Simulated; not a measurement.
# Charge state +1 of Te_N in GaN (P6_3mc), part 2 of 2

One charge state (+1) of a substitutional impurity in GaN (P6_3mc), run in a cell of 72 host atoms with 1 N taken out and 1 Te put in.

Plane-wave PAW DFT, r2SCAN; relaxation and single points of a defect supercell at fixed charge in a uniform background.

So far: The starting structure; Geometry, r2SCAN.

## Step 3: Single point

Level of this step: plane-wave PAW DFT, r2SCAN; single point of a charged defect supercell on the structure relaxed with r2SCAN; PAW set soft_1.

The relaxed structure is kept and the sampling changed to a 2×2×2 shifted mesh. This run also reports how far each state near the gap is spread.

The sampling is now a 2×2×2 shifted mesh.

File qp1.point/input.yaml:

```yaml
crystal:
  checkpoint: "../qp1.relax.run"
  host: checkpoint
total_charge: 1
basis:
  ecutwfc: 500
  xc_grid: 2
hamiltonian:
  xc: r2scan
  pseudopotentials: { kind: paw, paw: { folder: soft_1 } }
kpoints:
  mp_grid: { grid: [2, 2, 2], shift: [0.5, 0.5, 0.5] }
scf:
  occupations: { method: fermi_dirac, width: 0.01 }
  max_iter: 60
output:
  forces: true
  eigenvalues: true
  charged_corrections:
    epsilon: [5.83, 5.83, 6.02]
    static_epsilon: [10.1, 10.1, 11.19]
    defect_position: [0.555556, 0.444444, 0.437947]
  eigenstates: { localisation: true }
  populations: true
  band_densities: [{ bands: [v1, v1] }, { bands: [c1, c1] }]
  write_density: true
  write_potential: true
  volumetric_format: npy
  elf: true
checkpoint:
  read: "../qp1.relax.run"
  write: "../qp1.point.run"
  compress: false
  write_wavefunctions: false
  write_every: 100000
```

Launch:

```console
$ dft run input.yaml --threads 4 --pin off --max-ram 15073MiB --backend cpu --events-out ev --progress --plain --runs-dir out
```

Numbers of over 12 decimals in the logs are rounded to 6 here.

Output:

```text
[...]
crystal.checkpoint: the structure is that of <dir>, a `relax` run, at its step 7: its result, under r2scan at a charge of 1 e; 72 atoms read, 0 with a starting moment; crystal.structure_sha256 for this input is
[...]
Crystal: 72 atoms, lattice volume = 818.845 Å³
Basis set: ecut = 500 eV, 20899 PW (Γ), exchange–correlation on 144×144×160 points (8 copies of the dense FFT grid, shifted against one another)
Bands: 401, of which v1, the nominal top of the filled ones, is band 329 counted from 1 (328 counted from 0)
Symmetry: 1 space group operations
[...]
k-points: 4 of 8 (time reversal used)
[...]
SCF iter   7: F=-156966.110881 eV  HF=-156966.110881 eV  |F-HF|=3.70e-8  |Δ(HF+E_count)|=   2.25e-7  Δρ=3.23e-6  dr2=8.67e-8  dr2_τ=1.43e-8  ethr=1.52e-11  ⟨swp⟩=6.2  Hψ=11207  notcnv=0
SCF 1 converged in 7 iterations: F = -156966.110881 eV  dr2 = 8.67e-8
[...]
SCF converged after 7 iterations
Free energy (F): -156966.110881 eV
[...]
Internal energy: -156966.110881 eV  (E = F + TS)
E sigma→0 (E₀):  -156966.110881 eV
Fermi energy:    11.566884 eV
[...]
--- Forces (eV/Å), atoms counted from 1 ---
  atom   1  Ga    -0.01237453    -0.01250860     0.00668227
  atom   2  Ga     0.00675107    -0.00951700    -0.00169484
  [... 23 atoms left out ...]
  atom  26  Ga     0.01852140     0.02699656    -0.01134830
  atom  27  N      0.01422779    -0.00194235     0.00595164
  [... 5 atoms left out ...]
  atom  33  Ga    -0.00692594     0.00254953    -0.01320747
  atom  34  Ga     0.00553977    -0.00973346    -0.02213441
  atom  35  Te    -0.00515975     0.01013403    -0.00715482
  [... 1 atom left out ...]
  atom  37  Ga    -0.00605315    -0.00016643    -0.01053344
  [... 5 atoms left out ...]
  atom  43  N     -0.00685116    -0.03836933     0.00122670
  [... 14 atoms left out ...]
  atom  58  Ga    -0.00978462    -0.03213898    -0.01109481
  atom  59  N      0.01142488    -0.00386008     0.00552490
  [... 7 atoms left out ...]
  atom  67  N      0.03912517     0.01330184     0.01151997
  [... 5 atoms left out ...]
  max |Σ_I F_I| component: 3.48e-3 eV/Å
[...]
F Makov-Payne    = n/a  (the rows are of the electrons' constant alone; dft place-levels tells what screens the charge)
[...]
--- Band table (eV) ---
[...]
[... further k-points left out ...]
--- Löwdin populations: 72 sites ---
  site symbol       q [e]
     0     Ga     12.1337
     1     Ga     12.1270
  [... 23 atoms left out ...]
    25     Ga     12.3507
    26      N      5.8124
  [... 5 atoms left out ...]
    32     Ga     12.3144
    33     Ga     12.3513
    34     Te     15.5679
  [... 1 atom left out ...]
    36     Ga     12.1397
  [... 5 atoms left out ...]
    42      N      5.8121
  [... 14 atoms left out ...]
    57     Ga     12.3507
    58      N      5.8124
  [... 7 atoms left out ...]
    66      N      5.8124
  [... 5 atoms left out ...]
  spilling = 0.001748 (of n_electrons = 658.000000)
--- Band densities, each state counted as filled ---
  window                                       electrons  max residual (eV)  cut levels
  bands: [v1, v1]                               2.000000             3.3e-9           0
  bands: [c1, c1]                               2.000000             3.1e-5           0
```

Run time: 3.1 min. Hardware: 4 threads of Arm Neoverse V2, shared host; peak memory 7.3 GiB; 12 min of CPU time.

Under r2SCAN at a 2×2×2 shifted mesh the largest force component on this structure is 0.04 eV/Å.

From eigenstates.tsv, first k-point; energies on the run's zero. The participation number counts the atoms that a state is spread over, of 72; bands count from 0.

| spin | band | energy (eV) | occupation | participation | largest share on | share |
| --- | --- | --- | --- | --- | --- | --- |
| both | 323 | 9.248 | 2.00 | 36.6 | N44 | 0.05 |
| both | 324 | 9.375 | 2.00 | 43.7 | N51 | 0.04 |
| both | 325 | 9.434 | 2.00 | 40.1 | N55 | 0.05 |
| both | 326 | 9.513 | 2.00 | 22.7 | Te35 | 0.15 |
| both | 327 | 9.722 | 2.00 | 18.6 | Te35 | 0.17 |
| both | 328 | 9.845 | 2.00 | 14.1 | Te35 | 0.19 |
| both | 329 | 13.665 | 0.00 | 63.0 | Ga58 | 0.03 |
| both | 330 | 14.240 | 0.00 | 39.2 | Ga26 | 0.08 |
| both | 331 | 14.418 | 0.00 | 46.7 | Ga34 | 0.07 |
| both | 332 | 14.619 | 0.00 | 55.7 | Ga58 | 0.04 |
| both | 333 | 14.685 | 0.00 | 58.6 | Ga33 | 0.04 |

Under r2SCAN at the first k-point of a 2×2×2 shifted mesh, the highest filled state is spread over 14 of 72 atoms, and the lowest empty one, 3.82 eV above it, is spread over 63 of 72 atoms.

Valence electrons by atom (Löwdin), nearest atoms first, with the excess over far atoms of the same element, which can also hold differences between inequivalent host sites (the log counts sites from 0):

```
atom  distance from the centre (Å)  electrons  excess
Te35                          0.10     15.568       -
Ga58                          2.36     12.351   0.210
Ga34                          2.36     12.351   0.211
Ga26                          2.37     12.351   0.210
Ga33                          2.53     12.314   0.174
Ga37                          3.22     12.140  -0.001
 N67                          3.23      5.812  -0.003
 N59                          3.23      5.812  -0.003
```

Smooth density of the highest filled band in the ac plane at fractional y = 0.444, through the centre, with atoms of Ga and N and Te within 0.45 Å of it.

Ten steps, logarithmic in the rise over the least value, from '0' (0.00 Å⁻³) to '9' (0.13 Å⁻³), each cell a mean:
```
111234332101123232101133332
111234442111134332101134342
101122321100111111101122221
100111111000010000000011111
111111111100111111100111111
111113321111113421111112321
222112211122212312221111211
222110111123211112232110011
111110000112110001111100001
110100011111111011111111000
211211121123442134431121112
323443343235663056642244244
534687786246775567753478687
534699996346878887753489898
423465564236765567752356466
211221132124552045531122123
101111111112332123211111111
111112320111110011111112321
222112211122213321222112211
222111101122224432332110111
111110011112111111221110001
111100001111100001111100000
000111100000000000000000011
111112111001111111100111111
```
Columns run along a (9.5 Å), rows up along c (10.4 Å). Atoms in or near the plane, at fractional coordinates: Ga at (0.22, 0.25), N at (0.22, 0.44), Ga at (0.22, 0.75), N at (0.22, 0.94), Ga at (0.56, 0.19), Te at (0.55, 0.43), Ga at (0.56, 0.75), N at (0.55, 0.94), Ga at (0.89, 0.25), N at (0.89, 0.44), Ga at (0.89, 0.75), N at (0.89, 0.94).

Smooth density of the lowest empty band in the ac plane at fractional y = 0.444, through the centre, with atoms of Ga and N and Te within 0.45 Å of it.

Ten even steps from '0' (-2.61 × 1e-2 Å⁻³) to '9' (4.63 × 1e-2 Å⁻³), each cell a mean:
```
333345543333346653333345553
333346653333359964333346754
333334543333345643333334543
333333333333333333333333333
333443333334444444433333334
333442233333441034433333234
333333333333443244333333333
333334433333344443333334433
333334433333334433333334433
333333333333333333333333333
333333333333333333333333333
333334433333333333333333433
333347753333333333333346754
333346754333333333333346754
333334443333333333333334443
333333333333333333333333333
333343343333333333333343343
333343234333333333333343233
333333333333333333333333333
333333333333333333333333333
333333333333344444333333333
333333333333444444333333333
343333333334444444443333333
343333333344333433343333333
```
Columns run along a (9.5 Å), rows up along c (10.4 Å). Atoms in or near the plane, at fractional coordinates: Ga at (0.22, 0.25), N at (0.22, 0.44), Ga at (0.22, 0.75), N at (0.22, 0.94), Ga at (0.56, 0.19), Te at (0.55, 0.43), Ga at (0.56, 0.75), N at (0.55, 0.94), Ga at (0.89, 0.25), N at (0.89, 0.44), Ga at (0.89, 0.75), N at (0.89, 0.94).

Electrostatic potential energy in the ac plane at fractional y = 0.444, through the centre, with atoms of Ga and N and Te within 0.45 Å of it. With pseudopotentials it is smooth inside the atoms' cores, unlike the true potential.

Ten even steps from '0' (-27 eV) to '9' (43 eV), each cell a mean:
```
444430024444530014444430014
555520014555520004555530004
555542135555542135555542135
555544445555554445555554445
555446754555446654555446754
455469974555459984455459984
555458964555458974555448974
555544444555544444555544444
555555555555554455555555555
555555555555555555555555555
544555555555555455555555555
444454455445431124554554445
444430025555313411455540014
555520015555217941455530004
555542135555313411455552135
555554445555532124555554445
555446654555544445555446654
555459984555544444555459984
555458974555459974555458974
555544444555459984555544444
555555455555445644555555455
555555555555544445555555555
544555555545555555555555555
444454455444554455444454455
```
Columns run along a (9.5 Å; values clipped at the 3rd and 97th percentile), rows up along c (10.4 Å). Atoms in or near the plane, at fractional coordinates: Ga at (0.22, 0.25), N at (0.22, 0.44), Ga at (0.22, 0.75), N at (0.22, 0.94), Ga at (0.56, 0.19), Te at (0.55, 0.43), Ga at (0.56, 0.75), N at (0.55, 0.94), Ga at (0.89, 0.25), N at (0.89, 0.44), Ga at (0.89, 0.75), N at (0.89, 0.94).

From the caveats of place-levels on the r2SCAN run of this state at a 2×2×2 shifted mesh, each cut to its opening words:

- charge +1: it parts from the run at its places by a charge that spreads by about 3.1 Å along one vector (1.4 Å or more is wide), by its potential at epsilon [5.83, 5.83, [...]
- charge +1: its displacements don't fall off away from the defect: farther atoms stand 0.032 Å off the host's places

## Step 4: What came out

```yaml
charge: +1
total_moment: none, the run has no spin polarisation
energy_gained_in_the_first_finished_relaxation_of_this_state_as_set_up: 15.01 eV, from the randomly displaced start
largest_displacement_from_the_ideal_sites: 0.58 Å
neighbours_of_te35: Ga 2.40, Ga 2.40, Ga 2.40, Ga 2.44, N 3.23, N 3.24, N 3.24, N 3.24, N 3.24, N 3.24, N 3.24, N 3.24, N 3.24 Å
move_of_te35_off_its_site: 0.10 Å
highest_filled_state_at_the_first_k_point: spread over 14 of 72 atoms
lowest_empty_state_at_the_first_k_point: 3.82 eV above it, spread over 63 of 72 atoms
```

What this shows: At charge +1 the cell relaxes by 15.01 eV from its start (a figure that depends in part on that start) in its first finished relaxation; after the last one (r2SCAN) atoms stand up to 0.58 Å from the ideal sites; at the first k-point the highest filled state is spread over 14 of 72 atoms and the lowest empty one lies 3.82 eV above it. place-levels (r2SCAN) holds charge +1 at 0 μB, and puts (+1/0) at 2.41 eV (with band filling) above the valence top, with a gap of 2.35 eV. The energy fell by 15.013 eV from the randomly displaced start; against the sites as typed, Ga33 ends farthest off, by 0.58 Å, once the mean shift is taken out. Against a neutral run at the same places, place-levels reads the difference in charge as wide (3.05 Å where it is widest against the cell, wide from 1.43 Å); the carrier so read can be that of either run. Keep in mind: r2SCAN makes the gap too small and tends to spread out bound carriers; spin–orbit coupling, which can matter with heavy atoms, is left out.

[Logs are printed without paths, hosts, clocks, repeated set-up lines and the standing remarks that a program may print on its own settings, such as how far it seeks lower states.]

[Hosts, paths, dates, database ids (printed as entryN), source tags and the programs' standing remarks are cut or masked in the printed files.]

[A defect's name tells the site on which it was built; relaxed atoms can leave that site.]

[For some hosts the program warned that the k-mesh of the response run may be too coarse for force constants and the static dielectric constant; such warnings are not shown here.]
